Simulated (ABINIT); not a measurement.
# A GW chain in ABINIT: In2S3 (R-3c)

Wanted: ground state, empty states, screening and self-energy for In2S3 (R-3c).

Method: PBEsol and many-body steps on it, plane waves, in ABINIT 10.8.3.

This is a report of a sequence of runs, with most program output left out.

## Step 1: The starting structure

The structure is trigonal, space group R-3c (No. 167). The conventional cell has a = 6.561 Å, b = 6.561 Å, c = 17.570 Å, α = 90.00°, β = 90.00°, γ = 120.00°. Nearest to In lie 6 S at 2.51 to 2.75 Å. S has 4 In at 2.51 to 2.75 Å nearest. Farther neighbours and most contacts between anions are not listed.

The cell and positions come from the Crystallography Open Database and are kept as given unless a step says otherwise.

## Step 2: Ground state

This step: ABINIT 10.8.3; DFT, PBEsol, plane waves, norm-conserving pseudopotentials.

The ground-state density comes first.

Input file run.abi:

```
acell 3*1.0 Angstrom
rprim 
  3.280500000020 1.893997558088 5.856666666700
  -3.280500000020 1.893997558088 5.856666666700
  0.000000000000 -3.787995116177 5.856666666700
ntypat 2
znucl 49 16
natom 10
typat 1 1 1 1 2 2 2 2 2 2
xred 
  0.355000000000 0.355000000000 0.355000000000
  0.145000000000 0.145000000000 0.145000000000
  0.645000000000 0.645000000000 0.645000000000
  0.855000000000 0.855000000000 0.855000000000
  0.560000000000 0.940000000000 0.250000000000
  0.250000000000 0.560000000000 0.940000000000
  0.940000000000 0.250000000000 0.560000000000
  0.440000000000 0.060000000000 0.750000000000
  0.750000000000 0.440000000000 0.060000000000
  0.060000000000 0.750000000000 0.440000000000
pp_dirpath "pseudos"
pseudos "In.upf, S.upf"
ecut 33
ngkpt 4 4 4
nshiftk 1
shiftk 0 0 0
kptopt 1
chksymbreak 0
nband 69
occopt 1
tolvrs 1e-08
nstep 60
prtwf 0
optforces 0
optstress 0
indata_prefix "in"
outdata_prefix "out"
tmpdata_prefix "tmp"
```

Command:

```
$ OMP_NUM_THREADS=1 mpirun -n 8 abinit run.abi > log
```

Run time: 2.7 min. Hardware: 8 MPI ranks of Intel Xeon at 2.60GHz (Ice Lake), shared host; peak memory 1.6 GiB.

Numbers from this step:

* total energy: -23495.2234 eV
* gap: 0.4814 eV
* k of the valence top: 0.25, 0, 0
* k of the conduction bottom: 0, 0, 0
* least direct gap: 0.6974 eV

The gap is indirect, with the least direct gap 0.22 eV higher.

## Step 3: Bands along the symmetry lines

The cheap functional maps the bands first; the places of the edges decide which points the dearer methods must see.

Edit run.abi of step 2 so:

```diff
@@ -23,14 +23,38 @@
 ecut 33
-ngkpt 4 4 4
-nshiftk 1
-shiftk 0 0 0
-kptopt 1
-chksymbreak 0
-nband 69
-occopt 1
-tolvrs 1e-08
-nstep 60
+iscf -2
+irdden 1
+kptopt 0
+nkpt 24
+kpt 
+  0.00000000 0.00000000 0.00000000
+  0.16666667 0.16666667 0.16666667
+  0.33333333 0.33333333 0.33333333
+  0.50000000 0.50000000 0.50000000
+  0.58787062 0.41212938 0.50000000
+  0.67574124 0.32425876 0.50000000
+  0.76361186 0.23638814 0.50000000
+  0.50000000 -0.23638814 0.23638814
+  0.50000000 -0.15759209 0.15759209
+  0.50000000 -0.07879605 0.07879605
+  0.50000000 0.00000000 0.00000000
+  0.33333333 0.00000000 0.00000000
+  0.16666667 0.00000000 0.00000000
+  0.00000000 0.00000000 0.00000000
+  0.12273136 -0.12273136 0.00000000
+  0.24546271 -0.24546271 0.00000000
+  0.36819407 -0.36819407 0.00000000
+  0.63180593 0.00000000 0.36819407
+  0.58787062 0.00000000 0.41212938
+  0.54393531 0.00000000 0.45606469
+  0.50000000 0.00000000 0.50000000
+  0.33333333 0.00000000 0.33333333
+  0.16666667 0.00000000 0.16666667
+  0.00000000 0.00000000 0.00000000
+istwfk *1
+nband 67
+nbdbuf 2
+tolwfr 1e-08
+nstep 40
 prtwf 0
-optforces 0
-optstress 0
+prtvol 0
 indata_prefix "in"
```

The job ended after 2.2 min (8 MPI ranks; peak memory 1.2 GiB).

This step gave:

```yaml
gap: 0.4675 eV
k_of_the_valence_top: 0.1227, -0.1227, 0
k_of_the_conduction_bottom: 0, 0, 0
least_direct_gap: 0.6974 eV
```

The gap is 0.467 eV, −0.014 eV from the run before at this level.

Electronic bands along the path, in eV, zero at the top of the highest filled band:

| point | band 57 | band 58 | band 59 | band 60 | band 61 | band 62 | band 63 | band 64 |
| --- | --- | --- | --- | --- | --- | --- | --- | --- |
| Γ | -0.34 | -0.33 | -0.23 | -0.23 | 0.47 | 2.24 | 3.12 | 4.86 |
| T | -0.33 | -0.33 | -0.33 | -0.33 | 2.03 | 2.03 | 3.50 | 3.50 |
| H2 | -0.60 | -0.60 | -0.36 | -0.36 | 2.42 | 2.42 | 3.08 | 3.08 |
| jump to H0 | -0.60 | -0.60 | -0.36 | -0.36 | 2.42 | 2.42 | 3.08 | 3.08 |
| L | -0.96 | -0.96 | -0.15 | -0.15 | 2.25 | 2.25 | 3.14 | 3.14 |
| Γ | -0.34 | -0.33 | -0.23 | -0.23 | 0.47 | 2.24 | 3.12 | 4.86 |
| S0 | -0.62 | -0.51 | -0.48 | -0.20 | 2.28 | 2.51 | 2.74 | 3.11 |
| jump to S2 | -0.62 | -0.51 | -0.48 | -0.20 | 2.28 | 2.51 | 2.74 | 3.11 |
| F | -0.92 | -0.64 | -0.21 | -0.17 | 2.58 | 2.88 | 2.90 | 3.42 |
| Γ | -0.34 | -0.33 | -0.23 | -0.23 | 0.47 | 2.24 | 3.12 | 4.86 |

## Step 4: Empty states on the mesh, 2×2×2 mesh, 280 bands

The sums over transitions need many empty states on a uniform mesh; this step solves for them.

Input file run.abi:

```
acell 3*1.0 Angstrom
rprim 
  3.280500000020 1.893997558088 5.856666666700
  -3.280500000020 1.893997558088 5.856666666700
  0.000000000000 -3.787995116177 5.856666666700
ntypat 2
znucl 49 16
natom 10
typat 1 1 1 1 2 2 2 2 2 2
xred 
  0.355000000000 0.355000000000 0.355000000000
  0.145000000000 0.145000000000 0.145000000000
  0.645000000000 0.645000000000 0.645000000000
  0.855000000000 0.855000000000 0.855000000000
  0.560000000000 0.940000000000 0.250000000000
  0.250000000000 0.560000000000 0.940000000000
  0.940000000000 0.250000000000 0.560000000000
  0.440000000000 0.060000000000 0.750000000000
  0.750000000000 0.440000000000 0.060000000000
  0.060000000000 0.750000000000 0.440000000000
pp_dirpath "pseudos"
pseudos "In.upf, S.upf"
ecut 33
ngkpt 2 2 2
nshiftk 1
shiftk 0 0 0
kptopt 1
chksymbreak 0
iscf -2
irdden 1
istwfk *1
nband 280
nbdbuf 24
tolwfr 1e-09
nstep 60
prtvol 0
indata_prefix "in"
outdata_prefix "out"
tmpdata_prefix "tmp"
```

Command:

```
$ OMP_NUM_THREADS=2 mpirun -n 4 abinit run.abi > log
```

The job ended after 3 min (4 MPI ranks; peak memory 0.71 GiB; 19 min of CPU time).

Numbers from this step:

| Quantity | Value |
| --- | --- |
| gap | 0.6218 eV |
| k of the valence top | 0.5, 0, 0 |
| k of the conduction bottom | 0, 0, 0 |
| least direct gap | 0.6974 eV |
| k points computed | 4 |
| lowest point of the top converged band, above the valence top | 47.11 eV |

On this mesh the gap is 0.622 eV. The earlier step found 0.481 eV, so this mesh misses an edge.

## Step 5: Screening, 2×2×2 mesh, 256 bands, screening to 119.7 eV

The RPA dielectric matrix is built and inverted for each q.

This step: RPA screening on PBEsol, plane waves, norm-conserving pseudopotentials.

Edit run.abi of step 4 so:

```diff
@@ -28,10 +28,11 @@
 chksymbreak 0
-iscf -2
-irdden 1
 istwfk *1
-nband 280
-nbdbuf 24
-tolwfr 1e-09
-nstep 60
-prtvol 0
+occopt 1
+irdwfk 1
+optdriver 3
+nband 256
+ecuteps 4.4
+inclvkb 2
+awtr 1
+symchi 1
 indata_prefix "in"
```

Command:

```
$ OMP_NUM_THREADS=1 mpirun -n 8 abinit run.abi > log
```

The job ended after 3.5 min (8 MPI ranks; peak memory 7.1 GiB; 28 min of CPU time).

Numbers from this step:

| Property | Result |
| --- | --- |
| ε∞ with local fields, on this mesh, along the program's q direction | 41.39 |
| the same without local fields | 43.59 |
| plasma frequency | 27.53 eV |
| plane waves in the screening matrix | 665 |

Local fields lower ε∞ by 5 %. On a Γ-centred mesh this coarse the value itself is usually too large, while a short band sum pulls it down.

## Step 6: Self-energy, 2×2×2 mesh, 256 bands, screening to 119.7 eV

The self-energy is evaluated for the states that the input lists, and the levels follow from it, in one-shot runs by the linearised quasiparticle equation.

This step: G0W0 on PBEsol, plane waves, norm-conserving pseudopotentials.

Edit run.abi of step 5 so:

```diff
@@ -31,8 +31,17 @@
 irdwfk 1
-optdriver 3
+optdriver 4
 nband 256
+gwcalctyp 0
+ecutsigx 33
+symsigma 1
+nkptgw 2
+kptgw 
+  0.5000000000 0.0000000000 0.0000000000
+  0.0000000000 0.0000000000 0.0000000000
+bdgw 
+  59 62
+  59 62
 ecuteps 4.4
-inclvkb 2
-awtr 1
-symchi 1
+irdscr 1
+ppmodel 1
 indata_prefix "in"
```

Run time: 34 s. Hardware: 8 MPI ranks; peak memory 4.2 GiB; 4.4 min of CPU time.

Numbers from this step:

```
G0W0 gap on the points computed              : 1.592 eV
starting gap on the mesh                     : 0.6218 eV
k of the valence top                         : 0.5, 0, 0
k of the conduction bottom                   : 0, 0, 0
Z at the valence top                         : 0.773
Z at the conduction bottom                   : 0.802
least direct G0W0 gap on the computed points : 1.676 eV
```

The gap on the mesh goes from 0.62 eV to 1.59 eV, a correction of +0.97 eV. The start differs from the 0.48 eV found before because the two sample other k points.

Limits: finite bands, cutoff and mesh; no spin-orbit coupling; coarse k mesh. v1 is the top filled band, c1 the lowest empty one. Levels before and after the correction, in eV, zero at the valence-band top of each column:

|  | conduction bottom | valence top |
| --- | --- | --- |
| Kohn-Sham | 0.62 | 0.00 |
| G0W0 | 1.59 | 0.00 |

|  | level | energy (eV) |
| --- | --- | --- |
| Kohn-Sham | (0.5 0 0) v2-v1 | 0.000 |
| Kohn-Sham | (0.5 0 0) c1-c2 | 2.403 |
| Kohn-Sham | Γ v2-v1 | -0.076 |
| Kohn-Sham | Γ c1 | 0.622 |
| Kohn-Sham | Γ c2 | 2.390 |
| G0W0 | (0.5 0 0) v2-v1 | 0.000 |
| G0W0 | (0.5 0 0) c1-c2 | 3.196 |
| G0W0 | Γ v2-v1 | -0.084 |
| G0W0 | Γ c1 | 1.592 |
| G0W0 | Γ c2 | 3.138 |

## Step 7: Where the time went

Times are wall times on the hardware named with each run, good to a factor of about two.

| step | time | share | memory (GiB) |
| --- | --- | --- | --- |
| ground state | 2.7 min | 22 % | 1.6 |
| bands along the symmetry lines | 2.2 min | 18 % | 1.2 |
| empty states on the mesh | 3 min | 25 % | 0.71 |
| screening | 3.5 min | 29 % | 7.1 |
| self-energy | 34 s | 5 % | 4.2 |

## Step 8: Results

```json
{
  "PBEsol gap": "0.47 eV, indirect",
  "G0W0 gap on the mesh": "1.59 eV",
  "G0W0 gap over the zone (rigid shift)": "1.44 eV",
  "GW settings": "2×2×2 mesh, 256 bands, screening to 119.7 eV, Godby-Needs plasmon pole",
  "known limits": "not at the basis limit; mesh may overstate the screening; no spin-orbit coupling; coarse k mesh"
}
```

What this shows: G0W0 moves the gap on the mesh from 0.62 eV to 1.59 eV (+0.97 eV), with Z of 0.77 and 0.80 at the edges. The mesh misses the band edges by 0.15 eV in all; a rigid shift gives 1.44 eV for the zone. Local fields lower the RPA ε∞ on this mesh from 43.59 to 41.39; a Γ-centred mesh this coarse tends to raise both, most where the direct gap is narrow, while a short band sum lowers them. Only 2 of the mesh's irreducible points were corrected, so a valley elsewhere could overtake. Bands and cutoff are finite, so the gap is not at the basis limit. The miss can reach some tenths of an eV and take either sign; the mesh is an error of its own. In the G0W0 run levels were corrected at 2 k points alone, so a gap called «on the mesh» is the least over those, and an edge elsewhere would be missed. A denser mesh or path gives a starting gap of 0.47 eV: the GW mesh misses a band edge, so its gaps are not the fundamental one. The 2×2×2 mesh is coarse for this cell, which bears on the long-range parts of exchange and screening. The RPA ε∞ on this mesh reaches over 25; with a narrow direct gap a coarse mesh can overstate it, and the correction is then too small. The many-body steps are scalar-relativistic: spin-orbit coupling is not in them.

[Paths, hosts, dates, memory and timing lines, banners, echoed tables and standing remarks are left out of the program output.]

[Logs are printed without paths, hosts, clocks, repeated set-up lines and the standing remarks that a program may print on its own settings, such as how far it seeks lower states.]

[Runs of the session that timed out or met a known fault of the program may be left out.]

[Hosts, paths, dates, database ids (printed as entryN), source tags and the programs' standing remarks are cut or masked in the printed files.]

[G0W0 gaps are taken among the corrected bands and points alone; a level outside them can change the order at an edge.]

[Where the unnamed code stands beside ABINIT at settings called matched, ABINIT's density can come from a denser mesh and the files from another edition; pairs whose starting gaps differed by over 0.03 eV were left out, so agreement reads better than it is.]
